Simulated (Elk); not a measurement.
# Optical response of InTe, part 2 of 2

Aim: the dielectric function of InTe, and the optical constants that follow from it.

Elk 11.2.3 (patched build); DFT, PBEsol, all-electron APW+lo, Dirac cores, scalar-relativistic bands with second-variational spin-orbit coupling, independent-particle optical response without local fields.

So far. Step 2 (Ground state): There are states at the Fermi level within the smearing, so the occupations stay smeared and the carriers get a Drude term.

### 3. Independent particles

With the density converged, the vertical transitions are summed over the zone.

This step: DFT, PBEsol, all-electron APW+lo, Dirac cores, scalar-relativistic bands with second-variational spin-orbit coupling, independent-particle optical response without local fields (Elk 11.2.3 (patched build)).

elk.in

```
tasks
  121

optcomp
  1 1

intraband
  .true.

xctype
  22

nempty
  14

lorbcnd
  .true.

rgkmax
  7.0

spinorb
  .true.

swidth
  0.0073499

wplot
  400 100 0
  0.0 0.55124

sppath
  './'

avec
  6.821911309899 0.000000000000 0.000000000000
  0.000000000000 6.821911309899 0.000000000000
  0.000000000000 0.000000000000 6.821911309899

atoms
  2
  'Te.in'
  1
  0.500000000000 0.500000000000 0.500000000000   0.000 0.000 0.000
  'In.in'
  1
  0.000000000000 0.000000000000 0.000000000000   0.000 0.000 0.000

ngridk
  7 7 7

vkloff
  0.2500 0.5000 0.6250
```

Command:

```sh
$ OMP_NUM_THREADS=2 elk
```

Log:

```text
┌─────────────────────────────────┐
│ Elk code version 11.2.3 started │
└─────────────────────────────────┘

Info(readinput): the functional depends on the density's gradient
 muffin-tin radial points multiplied by    2.00000
 (not where nrmtscf is given)

┌────────────────────┐
│ Current task : 121 │
└────────────────────┘

Warning(chksvso): spin-orbit splittings by the second variation are low [figures from our tests cut]: local-orbitals by j (lorbdm 7 and 8, zora) mend levels alone

Info(findsymcrys): atomic basis shift (lattice) :
  0.5000000000      0.5000000000      0.5000000000
See GEOMETRY.OUT for new atomic positions

Info(dielectric):
 dielectric tensor written to EPSILON_ij.OUT
 optical conductivity written to SIGMA_ij.OUT
 plasma frequency written to PLASMA_ij.OUT
 for components
  i = 1, j = 1

┌──────────────────┐
│ Elk code stopped │
└──────────────────┘
```

It took 4.5 s on 2 threads of Arm Neoverse V2, shared host; peak memory 0.04 GiB.

This step gave:

* Drude plasma energy, first axis: 8.188 eV

Sum at mesh points, not converged in k. The Im ε, E ∥ x by photon energy; read off at these points:

photon energy (eV), Im ε, E ∥ x and a bar:
```
     0.50        154 ##############################
     1.00         28 #####
     1.50         15 ###
     2.00         28 #####
     2.14         29 ######
     2.50         21 ####
     3.00         17 ###
     3.41         20 ####
     3.50         19 ####
     4.00         12 ##
     4.50          8 ##
     5.00          6 #
     5.50          6 #
     6.00          4 #
     6.50          4 #
     7.00          2 
     7.50          3 
     8.00          2 
     8.50          1 
     9.00          1 
     9.50          1 
    10.00          1 
    10.50          1 
    11.00          1 
    11.50          1 
    12.00          1 
    12.50          1 
    13.00          0 
    13.50          0 
    14.00          0 
    14.50          0
```

Values under 1 per cm are given as 1; sum at mesh points, not converged in k. Absorption coefficient, E ∥ x against photon energy:

| photon energy (eV) | absorption coefficient, E ∥ x (1/cm) |
| --- | --- |
| 0.487 | 7.9e5 |
| 1.012 | 8.0e5 |
| 1.500 | 5.9e5 |
| 1.988 | 7.7e5 |
| 2.513 | 1.0e6 |
| 3.000 | 9.8e5 |
| 3.487 | 1.4e6 |
| 4.013 | 1.5e6 |
| 4.500 | 1.5e6 |
| 4.987 | 1.4e6 |
| 5.513 | 1.4e6 |
| 6.000 | 1.6e6 |
| 6.487 | 1.6e6 |
| 7.013 | 1.5e6 |
| 7.500 | 1.5e6 |
| 7.987 | 1.5e6 |
| 8.512 | 1.5e6 |
| 9.000 | 1.4e6 |
| 9.488 | 1.3e6 |
| 10.012 | 1.3e6 |
| 10.500 | 1.3e6 |
| 10.988 | 1.2e6 |
| 11.512 | 1.2e6 |
| 12.000 | 1.1e6 |
| 12.488 | 1.0e6 |
| 13.012 | 9.6e5 |
| 13.500 | 9.3e5 |
| 13.988 | 7.8e5 |
| 14.512 | 7.3e5 |

Sum at mesh points, not converged in k. Table of reflectivity at normal incidence, E ∥ x by photon energy; read off at these points:

photon energy (eV), reflectivity at normal incidence, E ∥ x (%) and a bar from the least value:
```
     0.50       92.9 ##############################
     1.00       89.8 #############################
     1.50       67.2 ##################
     2.00       60.0 ###############
     2.33       64.9 #################
     2.50       64.4 #################
     3.00       55.4 #############
     3.50       63.3 ################
     4.00       69.0 ###################
     4.12       70.1 ###################
     4.50       66.5 ##################
     5.00       65.9 ##################
     5.50       56.3 #############
     6.00       67.8 ##################
     6.50       65.5 #################
     7.00       67.1 ##################
     7.50       60.4 ###############
     8.00       66.1 ##################
     8.50       68.8 ###################
     8.85       70.1 ###################
     9.00       69.5 ###################
     9.50       61.4 ###############
    10.00       52.0 ###########
    10.50       59.6 ###############
    10.76       60.6 ###############
    11.00       57.4 ##############
    11.50       50.8 ###########
    12.00       51.6 ###########
    12.50       43.7 #######
    13.00       42.4 #######
    13.50       37.6 #####
    14.00       31.9 ##
    14.50       27.7
```

Sum at mesh points, not converged in k. Table of loss function −Im 1/ε at q → 0, E ∥ x by energy loss; read off at these points:

| energy loss (eV) | loss function −Im 1/ε at q → 0, E ∥ x |
| --- | --- |
| 0.50 | 0.00215 |
| 1.00 | 0.00656 |
| 1.50 | 0.0425 |
| 2.00 | 0.0360 |
| 2.50 | 0.0392 |
| 3.00 | 0.0566 |
| 3.50 | 0.0429 |
| 4.00 | 0.0434 |
| 4.50 | 0.0585 |
| 5.00 | 0.0731 |
| 5.50 | 0.101 |
| 6.00 | 0.0740 |
| 6.50 | 0.0936 |
| 7.00 | 0.104 |
| 7.50 | 0.140 |
| 8.00 | 0.127 |
| 8.50 | 0.133 |
| 9.00 | 0.157 |
| 9.50 | 0.259 |
| 10.00 | 0.359 |
| 10.50 | 0.302 |
| 11.00 | 0.418 |
| 11.50 | 0.560 |
| 12.00 | 0.667 |
| 12.50 | 0.989 |
| 13.00 | 1.16 |
| 13.50 | 1.40 |
| 14.00 | 2.10 |
| 14.50 | 2.38 |
| 14.74 | 2.56 |

At chosen wavelengths:

| wavelength (nm) | n | k | R (%) | 1/α |
| --- | --- | --- | --- | --- |
| 800 | 2.19 | 3.633 | 62.5 | 18 nm |
| 633 | 3.59 | 3.756 | 59.2 | 13 nm |
| 532 | 2.91 | 4.227 | 64.9 | 10 nm |
| 450 | 2.34 | 3.563 | 60.8 | 10 nm |
| 365 | 2.70 | 3.735 | 60.9 | 7.8 nm |
| 308 | 1.59 | 3.743 | 69.4 | 6.5 nm |
| 248 | 1.00 | 2.777 | 65.9 | 7.1 nm |

In reflection the computed colour is light grey: x = 0.310, y = 0.337, luminous reflectivity 63 %.

### 4. What came out

```yaml
drude_plasma_energy_first_axis: 8.19 eV
```

At this level (PBEsol, independent particles) InTe is a metal with a Drude plasma energy of 8.2 eV. The mesh is too coarse to trust the carriers' weight, the reflectivity or the colour to better than tens of per cent. Along x the bare Drude plasma energy is 8.2 eV; Re ε first rises through zero at 14.80 eV, higher, since interband strength adds to the carriers'. In reflection the computed colour is light grey: x = 0.310, y = 0.337, luminous reflectivity 63 %. The carriers' damping of 0.2 eV is typed, not computed; at 0.8 eV the carriers give 49 % of Im ε along the first axis; the rest comes from the sum over bands, which at low energy also holds close bands and the noise of the mesh. The sum runs over mesh points 0.25 Å⁻¹ apart with no interpolation, so peaks are partly noise of the mesh, and the Drude plasma energy, a sum over the Fermi surface, isn't converged. Besides steps told in other documents, this task had 2 steps that ran out of time; those not told in a step above aren't shown.

[Machine, clock and banner lines and Python warnings are left out of the logs.]

[Logs are printed without paths, hosts, clocks, repeated set-up lines and the standing remarks that a program may print on its own settings, such as how far it seeks lower states.]

[Hosts, paths, dates, database ids (printed as entryN), source tags and the programs' standing remarks are cut or masked in the printed files.]
